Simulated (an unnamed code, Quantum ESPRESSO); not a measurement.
# AgBr (Fm-3m): phonons by linear response, part 4 of 4

Wanted: phonon bands, density of states and zone-centre response of AgBr (Fm-3m).

Quantum ESPRESSO 7.5; DFT LDA, scalar-relativistic, plane waves, JTH PAW pseudopotentials.

So far. Step 9 (Modes with the sum rule): The rule moves no optical mode by more than 0.1 cm⁻¹. Step 12 (Modes along a direction of q (1 0 0)): The field moves one mode, from 98 to 133 cm⁻¹; the others stay.

The database entry behind the starting cell differs from later determinations by our own check (about 0.6 % short of the room-temperature cell), so it need not match the best structure at ambient conditions.

## 14. A second program

The same cell goes through another code, with its own cutoff. The potentials differ. Its k mesh is centred on Γ.

This step: DFT LDA, scalar-relativistic, plane waves, PAW (unnamed code).

Contents of input.yaml:

```yaml
crystal:
  lattice:
    - [-2.7920397567, 0.0, 2.7920397567]
    - [0.0, 2.7920397567, 2.7920397567]
    - [-2.7920397567, 2.7920397567, 0.0]
  atoms:
    - { symbol: Ag, position: [0.0, 0.0, 0.0] }
    - { symbol: Br, position: [0.5, 0.5, 0.5] }
kpoints:
  mp_grid: { grid: [12, 12, 12] }
hamiltonian:
  xc: lda
scf:
  occupations: { method: fixed }
output:
  eigenvalues: true
phonons:
  method: dfpt
  dielectric: true
  rigid_motions: translations
  qmesh: [4, 4, 4]
  temperatures: { t_max: 1000, t_step: 50 }
  qpath:
    path:
      - [[0.0, 0.0, 0.0], [0.0, 0.5, 0.5], [0.0, 0.625, 0.375]]
      - [[-0.375, 0.375, 0.0], [0.0, 0.0, 0.0], [0.0, 0.5, 0.0], [-0.25, 0.5, 0.25], [0.0, 0.5, 0.5]]
    npoints: 12
```

Run with:

```console
$ dft run input.yaml --threads 4 --pin off --max-ram 8192MiB --backend cpu --events-out ev --progress --plain --runs-dir out
```

Numbers of over 12 decimals in the logs are rounded to 6 here.

The log of the run:

```text
Engine: dft, aarch64-unknown-linux-gnu
Pseudopotentials: kind: paw
Pseudopotential: Ag, paw, valence charge 19, recommended cutoff 420 eV (normal), Ag.paw
Pseudopotential: Br, paw, valence charge 7, recommended cutoff 420 eV (normal), Br.paw
Functional definition: SPW92
  exchange = slater_x
  correlation = pw_c
Crystal: 2 atoms, lattice volume = 43.531 Å³
Basis set: ecut = 420 eV, 869 PW (Γ), exchange–correlation on 54×54×54 points (8 copies of the dense FFT grid, shifted against one another)
Bands: 17, of which v1, the nominal top of the filled ones, is band 13 counted from 1 (12 counted from 0)
Symmetry: 48 space group operations
k-points: 163 of 1728 (irreducible under 8 space group operations, time reversal used)
Non-local potential: Ag, projectors of the file, l = 0: 3, l = 1: 2, l = 2: 2, l = 3: 1
Non-local potential: Br, projectors of the file, l = 0: 2, l = 1: 2, l = 2: 2
PAW form: soft (Blöchl's): semilocal exchange-correlation on the pseudo side does not see the compensation charge
PAW frozen core: Ag, regenerated for the run's functional, and the local potential with it (the file was generated under x = pbe(κ = 0.804, μ = 0.219515), c = pbe(β = 0.066725))
PAW frozen core: Br, regenerated for the run's functional, and the local potential with it (the file was generated under x = pbe(κ = 0.804, μ = 0.219515), c = pbe(β = 0.066725))
PAW one-centre angular grid: Ag, 590 points (default); XC on 64 Gauss nodes
PAW one-centre angular grid: Br, 110 points (default); XC on 64 Gauss nodes
Initial density: superposition of atomic densities (neutral atoms: chi_scale 0, normalization atom), corrected by the library's trained network
Initial wavefunctions: pseudopotential atomic-orbital guess
Functional: x = slater, c = lda
SCF iter   1: F=—  HF=-10152.480025 eV  |F-HF|=—  |Δ(HF+E_count)|=         —  Δρ=9.78e-3  dr2=3.35e-2  ethr=1.77e-3  ⟨swp⟩=5.0  Hψ=11482  notcnv=0  defer=313
preconditioner: auto → none  [insulator: Δε(μ)=0.282 eV  Ē_g=10.799 eV  n_scr=14 (ndim 8)  ℏωp=23.9 eV  f_vac=0.014  ε∞_Penn≈5.9]
SCF iter   2: F=—  HF=-10152.473766 eV  |F-HF|=—  |Δ(HF+E_count)|=   6.26e-3  Δρ=4.75e-3  dr2=6.75e-3  ethr=1.29e-4  ⟨swp⟩=2.8  Hψ=6133  notcnv=0  defer=319
SCF iter   3: F=—  HF=-10152.471842 eV  |F-HF|=—  |Δ(HF+E_count)|=   1.92e-3  Δρ=1.93e-3  dr2=6.95e-4  ethr=2.60e-5  ⟨swp⟩=2.9  Hψ=4829  notcnv=0  defer=322
SCF iter   4: F=—  HF=-10152.471689 eV  |F-HF|=—  |Δ(HF+E_count)|=   1.53e-4  Δρ=4.97e-4  dr2=5.40e-5  ethr=2.67e-6  ⟨swp⟩=2.4  Hψ=4254  notcnv=0  defer=322
SCF iter   5: F=—  HF=-10152.471675 eV  |F-HF|=—  |Δ(HF+E_count)|=   1.39e-5  Δρ=3.80e-5  dr2=2.52e-7  ethr=2.08e-7  ⟨swp⟩=1.2  Hψ=2943  notcnv=0  defer=2
SCF iter   6: F=—  HF=-10152.471645 eV  |F-HF|=—  |Δ(HF+E_count)|=   3.04e-5  Δρ=4.67e-6  dr2=5.19e-9  ethr=9.70e-10  ⟨swp⟩=2.1  Hψ=4339  notcnv=0  defer=2
SCF iter   7: F=-10152.471645 eV  HF=-10152.471645 eV  |F-HF|=3.82e-11  |Δ(HF+E_count)|=  5.18e-10  Δρ=5.91e-7  dr2=6.01e-11  ethr=1.00e-12  ⟨swp⟩=8.0  Hψ=19757  notcnv=0
SCF 1 converged in 7 iterations: F = -10152.471645 eV  dr2 = 6.01e-11
  greatest PAW one-centre occupation: 1.002 electrons in one spin orbital (limit 2), on the Ag atom at site 0 (counted from 0), in its partial waves of l = 0
NSCF: frozen V_eff on 163 k-points
NSCF: frozen V_eff on 57 k-points
DFPT response loops at Γ: preconditioner auto → none (the input reference at scf.mixing.eps_inf says where Resta's filter doesn't serve); β = 0.50; Broyden in place of MSR1
── the response to a field inside a basis, on 12×12×12 k-points: an SCF that follows is theirs, and a resumed run solves both again ──
Bands: 14, of which v1, the nominal top of the filled ones, is band 13 counted from 1 (12 counted from 0)
k-points: 182 of 1728 (irreducible under 12 space group operations)
Initial density: handed on by an earlier stage of this run
Initial wavefunctions: pseudopotential atomic-orbital guess (no wavefunctions were taken with the density)
Eigensolver: Dense (182 Hₖ)
SCF iter   1: F=—  HF=-10152.468111 eV  |F-HF|=—  |Δ(HF+E_count)|=         —  Δρ=2.04e-4  dr2=1.91e-6  ethr=1.00e-1
preconditioner: auto → none  [insulator: Δε(μ)=0.549 eV  Ē_g=7.855 eV  n_scr=14 (ndim 8)  ℏωp=23.9 eV  f_vac=0.007  ε∞_Penn≈10.2]
SCF iter   2: F=—  HF=-10152.468112 eV  |F-HF|=—  |Δ(HF+E_count)|=   1.21e-6  Δρ=1.03e-4  dr2=6.15e-7  ethr=7.33e-9
SCF iter   3: F=—  HF=-10152.468113 eV  |F-HF|=—  |Δ(HF+E_count)|=   6.30e-7  Δρ=3.57e-5  dr2=4.97e-7  ethr=2.37e-9
SCF iter   4: F=-10152.468113 eV  HF=-10152.468113 eV  |F-HF|=2.90e-9  |Δ(HF+E_count)|=   1.58e-7  Δρ=3.98e-6  dr2=4.10e-9  ethr=1.91e-9
SCF 1 converged in 4 iterations: F = -10152.468113 eV  dr2 = 4.10e-9
DFPT response loops at Γ: mixed as the last ones told, above
NSCF: frozen V_eff on 72 k-points
NSCF: frozen V_eff on 1872 k-points
DFPT response loops at q = (0, 0, 0.25) (fractional): preconditioner auto → Resta (q_TF=auto, 2.504 Å⁻¹)  ε∞=12.5 (no band partly filled); β = 1.00, the filter's whole step (`scf.mixing.beta` (0.50) is not read by the response loops at its default; to damp them type it under 1.00, their step now; it binds the ground state too); Broyden in place of MSR1
NSCF: frozen V_eff on 952 k-points
DFPT response loops at q = (0, 0, -0.5) (fractional): mixed as the last ones told, above
NSCF: frozen V_eff on 1020 k-points
DFPT response loops at q = (0, 0.25, 0.25) (fractional): mixed as the last ones told, above
NSCF: frozen V_eff on 3456 k-points
DFPT response loops at q = (0, 0.25, -0.5) (fractional): mixed as the last ones told, above
NSCF: frozen V_eff on 1872 k-points
DFPT response loops at q = (0, 0.25, -0.25) (fractional): mixed as the last ones told, above
NSCF: frozen V_eff on 560 k-points
DFPT response loops at q = (0, -0.5, -0.5) (fractional): mixed as the last ones told, above
NSCF: frozen V_eff on 1020 k-points
DFPT response loops at q = (0.25, -0.5, -0.25) (fractional): mixed as the last ones told, above
SCF converged after 7 iterations
Free energy (F): -10152.471645 eV
Harris-Foulkes:  -10152.471645 eV  (|F-HF|=3.82e-11)
Internal energy: -10152.471645 eV  (E = F + TS)
E sigma→0 (E₀):  -10152.471645 eV
Fermi energy:    9.342029 eV
--- Per-component energies (eV) ---
  E_band       = -341.966190
  E_kinetic    = 663.109271
  E_local      = -3206.953350  (includes V_loc(G=0)·N_el)
  E_nonlocal   = 161.715021
  E_hartree    = 1404.108334
  E_xc         = -443.718992
  E_vxc        = -337.986208  (∫ρ·V_xc dr)
  E_paw        = -5934.213256  (= ΣΔE_a)
  E_vpaw       = -430.068272  (= ΣTr[D̂ρ^β])
  E_aug_tail   = 0.000265  (compensation charges beyond the density's cutoff)
  E_ewald      = -2797.450257
  E_core_change = 0.931319  (= ΣΔE_core)
  E_smearing   = -0.000000  (= −TS)
  E_closure    = 0.000000  (closes the sum)
  Σ components = -10152.471645   (vs F -10152.471645, Δ=0.00e0)
--- Band table (eV; the first three rows and the last of 163) ---
  k-point 0: bands = [... 9 lower, 6.0962, 7.0997, 7.0997, 7.0997, 9.7244, 19.1815, 19.1815, 19.1815]
  k-point 1: bands = [... 9 lower, 6.1187, 6.8325, 7.3806, 7.3806, 10.2133, 18.2803, 19.0592, 19.0592]
  k-point 2: bands = [... 9 lower, 6.1865, 6.6416, 7.8995, 7.8995, 11.1774, 17.1600, 18.3672, 18.3672]
  k-point 162: bands = [... 9 lower, 6.2959, 6.6117, 6.6117, 6.7704, 10.5018, 16.1385, 18.5327, 20.5574]
--- Phonons (Γ-DFPT): 2 representative perturbations + reference, on 163 of 1728 k-points (Σ response iterations 6) ---
  k mesh reduced under 8 symmetry operations, with k and −k counted as one. Each operation leaves every solved perturbation unchanged. A smaller set is not considered because the run solves the response to a homogeneous field
  ASR residual: 2.735e-4 → 0.000e0 eV/Å²; symmetrization residual: 6.888e-6 eV/Å²
  ASR residual per site (eV/Å²): 2.74e-4 1.33e-4
  Γ frequencies (cm⁻¹): 0.00 0.00 0.00 96.56 96.56 96.56
  ε∞ (high-frequency dielectric tensor):
        6.929929    -0.000000     0.000000
       -0.000000     6.929929     0.000000
        0.000000     0.000000     6.929929
  ε⁰ (static dielectric tensor: ions relaxed, cell fixed):
       12.934274     0.000000    -0.000000
        0.000000    12.934274    -0.000000
       -0.000000    -0.000000    12.934274
  ε⁰ − ε∞ (ionic part):
        6.004346     0.000000    -0.000000
        0.000000     6.004346    -0.000000
       -0.000000    -0.000000     6.004346
  softest optical mode at Γ: 96.56 cm⁻¹; the repairs (sum rule, projections) moved no ω² at Γ by more than (0.91 cm⁻¹)²
  Born effective charges Z* (e; rows j = field, columns β = displacement):
    site 0:
         1.50782    0.00000    0.00000
         0.00000    1.50782    0.00000
        -0.00000    0.00000    1.50782
    site 1:
        -1.50782   -0.00000   -0.00000
        -0.00000   -1.50782   -0.00000
         0.00000   -0.00000   -1.50782
  Z* charge neutrality: 1.700e-4 e pre-enforcement
  solved inside a basis spanned on kpoints, on 12×12×12 k-points, its susceptibility summed on 16×16×16: ε∞ is read to err by 1.9e-2, Z* by 2.0e-2 e (field_mesh: kpoints solves on kpoints); Z* is corrected for what the basis lacks
  optical modes at Γ without the LO–TO term, one row a degenerate level:
      ω (cm⁻¹)  modes    IR ((D/Å)²/amu)
         96.56      3             3.4281
  optical modes at Γ + LO–TO along q̂ = [1.0000, 0.0000, 0.0000]:
      ω (cm⁻¹)  modes    IR ((D/Å)²/amu)
         96.56      2             2.2854
        131.92      1             1.1427
  optical modes at Γ + LO–TO along q̂ = [0.0000, 1.0000, 0.0000]:
      ω (cm⁻¹)  modes    IR ((D/Å)²/amu)
         96.56      2             2.2854
        131.92      1             1.1427
  optical modes at Γ + LO–TO along q̂ = [0.0000, 0.0000, 1.0000]:
      ω (cm⁻¹)  modes    IR ((D/Å)²/amu)
         96.56      2             2.2854
        131.92      1             1.1427
--- Phonons (arbitrary-q DFPT): 8 irreducible q on the 4×4×4 mesh ---
  q = [0.0000, 0.0000, 0.0000] (star 1, of the zone-centre solve; hermiticity 8.75e-6, symmetrization 2.70e-12): 0.00 0.00 0.00 96.56 96.56 96.56
  q = [0.0000, 0.0000, 0.2500] (star 8, 2 solved perturbations on 936 of 1728 k-point pairs; hermiticity 4.07e-6, symmetrization 2.20e-12): 36.41 36.41 73.71 87.32 87.32 138.28
  q = [0.0000, 0.0000, -0.5000] (star 4, 2 solved perturbations on 476 of 1728 k-point pairs; hermiticity 7.64e-13, symmetrization 3.23e-12): 43.53 43.53 72.64 72.64 104.10 142.25
  q = [0.0000, 0.2500, 0.2500] (star 6, 4 solved perturbations in 1608 linear systems a pass and spin channel, the states on 510 of 1728 k-point pairs; hermiticity 3.20e-6, symmetrization 8.64e-13): 23.94 23.94 87.45 110.41 110.41 117.14
  q = [0.0000, 0.2500, -0.5000] (star 24, 4 solved perturbations in 5328 linear systems a pass and spin channel, the states on 1728 of 1728 k-point pairs; hermiticity 5.97e-6, symmetrization 7.31e-13): 42.99 59.89 69.94 101.64 113.91 140.47
  q = [0.0000, 0.2500, -0.2500] (star 12, 4 solved perturbations in 2892 linear systems a pass and spin channel, the states on 936 of 1728 k-point pairs; hermiticity 2.77e-6, symmetrization 4.23e-13): 35.71 49.35 73.70 94.36 124.11 129.04
  q = [0.0000, -0.5000, -0.5000] (star 3, 4 solved perturbations in 886 linear systems a pass and spin channel, the states on 280 of 1728 k-point pairs; hermiticity 3.07e-6, symmetrization 1.24e-12): 31.63 31.63 50.36 121.78 121.78 146.63
  q = [0.2500, -0.5000, -0.2500] (star 6, 4 solved perturbations in 1544 linear systems a pass and spin channel, the states on 510 of 1728 k-point pairs; hermiticity 2.48e-6, symmetrization 2.15e-12): 42.82 42.82 82.90 103.56 135.27 135.27
  sum rule: each row above includes the acoustic sum rule's correction from the zone centre's row sums; it moved no ω² by more than (0.83 cm⁻¹)²
  mesh force constants: q→R imaginary residual 5.82e-18; ASR residual 2.735e-4 → 0.000e0 eV/Å²; symmetrization residual 1.110e-15 eV/Å²
  interpolated dispersion: 75 rows × 6 modes
  density of states and harmonic sums: on the 20×20×20 q-mesh, interpolated from the force constants of a 4×4×4 supercell (with the dipole–dipole term)
  largest difference from the sums on the solved wave vectors: F 1.15e-2 eV, S 1.55e-5 and C_V 4.01e-6 eV/K
  zero-point energy: 0.031377 eV/cell   skipped modes (ω ≤ 0): 3   left out of the sums: 6.25e-5 of the cell's modes: C_V's classical limit lies that fraction below 3 k_B per atom; for a crystal, a wire or a layer, F and S can be off by more, and a phonons.interpolated_qmesh denser along its periods is the remedy for the sampling
```

It took 4 min on 4 threads of Arm Neoverse V2, shared host; peak memory 2.7 GiB; 15 min of CPU time.

Read from the output:

| Item | Value |
| --- | --- |
| gap on the k-mesh | 0.3824 eV |
| sum-rule residual before enforcement | 2.74e-4 eV/Å² |
| miss of the charge sum rule | 1.70e-4 e |
| estimated error of the dielectric tensor | 0.01884 |
| estimated error of the Born charges | 0.01953 e |
| mean frequency | 84.4 cm⁻¹ |
| Debye temperature (second moment) | 170 K |
| logarithmic mean frequency | 75.6 cm⁻¹ |
| highest optical zone-centre mode (no LO-TO term) | 96.56 cm⁻¹ |
| lowest optical zone-centre mode | 96.56 cm⁻¹ |
| mean high-frequency dielectric constant | 6.930 |
| largest Born charge in size (third of the trace) | 1.508 e |
| mean static dielectric constant | 12.93 |
| highest mode moved by the LO-TO term | 131.9 cm⁻¹ |

Transverse modes. Infrared lines, with heights relative to the strongest:

```
position (cm⁻¹)  label  IR intensity ((D/Å)²/amu), degenerate modes summed, relative
             97    T1u                                                           100
```

## 15. The two compared: QE JTH and the unnamed code, PAW

Worked out from the results:

| Property | Result |
| --- | --- |
| root-mean-square difference | 0.74 cm⁻¹ |
| largest difference | 1.03 cm⁻¹ |
| root-mean-square difference on the path | 0.7 cm⁻¹ |
| largest difference on the path | 1.1 cm⁻¹ |

The 12 of 45 modes that differ most. Frequencies side by side:

```
q (reciprocal lattice)  mode  QE JTH (cm⁻¹)  unnamed, PAW (cm⁻¹)
                 0 0 0     4          97.59               96.56
                 0 0 0     5          97.59               96.56
                 0 0 0     6          97.59               96.56
              0 0 -0.5     1          44.51               43.53
              0 0 -0.5     2          44.51               43.53
           0 0.25 0.25     4          111.4               110.4
           0 0.25 0.25     5          111.4               110.4
          0 0.25 -0.25     5          125.1               124.1
           0 -0.5 -0.5     4          122.8               121.8
           0 -0.5 -0.5     5          122.8               121.8
       0.25 -0.5 -0.25     5          136.3               135.3
       0.25 -0.5 -0.25     6          136.3               135.3
```

The two runs side by side. Further quantities:

```
                                                                               quantity  QE JTH  unnamed, PAW
                                                                                mean ε∞   6.877         6.93
largest Born charge in size (e; the first before, the second after the charge sum rule)   1.507        1.508
```

The interpolated bands of the two lie on top of each other.

At the solved wavevectors the largest difference (acoustic modes at Γ apart) is 0.7 % of the highest mode.

## 16. Summary of results

```json
{"space group after relaxation": "Fm-3m", "volume per atom": "21.8 Å³", "gap on the k-mesh": "0.375 eV", "highest optical zone-centre mode (no LO-TO term)": "97.6 cm⁻¹", "highest mode moved by the LO-TO term (probably not converged in the k mesh)": "132.9 cm⁻¹", "mean high-frequency dielectric constant (probably not converged in the k mesh)": "6.88", "largest Born charge in size (third of the trace) (probably not converged in the k mesh)": "1.51 e", "mean static dielectric constant (probably not converged in the k mesh)": "12.7", "q mesh": "4×4×4", "lowest mode on the q mesh (acoustic ones at the zone centre apart)": "23.7 cm⁻¹", "zero-point energy per atom": "15.8 meV", "heat capacity at 300 K": "24.5 J/(mol atoms K)", "vibrational entropy at 300 K": "50.3 J/(mol atoms K)", "imaginary modes on the q mesh": "none", "largest difference from the unnamed code, PAW": "1.03 cm⁻¹"}
```

In words: AgBr (Fm-3m) is dynamically stable on the 4×4×4 mesh; its spectrum reaches 148 cm⁻¹. At the LDA level the optical modes of AgBr (Fm-3m) at the zone centre (no LO-TO term) lie at 98 cm⁻¹. Along the directions run, the highest mode that the macroscopic field moves lies at 133 cm⁻¹. Lattice motion raises the mean dielectric constant from 6.877 to 12.75. ε∞, the Born charges and what follows from them are probably not converged in the k mesh. The Lyddane-Sachs-Teller relation holds: (ωLO/ωTO)² is 1.85 and ε₀/ε∞ is 1.85. QE JTH and the unnamed code, PAW differ by 0.7 cm⁻¹ in the root mean square and by 1.0 cm⁻¹ at most, 0.7 % of the highest mode compared (acoustic modes at Γ left out; ph.x's values are those before the sum rule); the two use different potentials, and the cell was not relaxed for the second set. These are harmonic frequencies at zero temperature: anharmonic shifts and linewidths and thermal expansion are left out.

[Host names and launcher messages were left out of these logs when they were recorded.]

[Logs are printed without paths, hosts, clocks, repeated set-up lines and the standing remarks that a program may print on its own settings, such as how far it seeks lower states.]

[Hosts, paths, dates, database ids (printed as entryN), source tags and the programs' standing remarks are cut or masked in the printed files.]
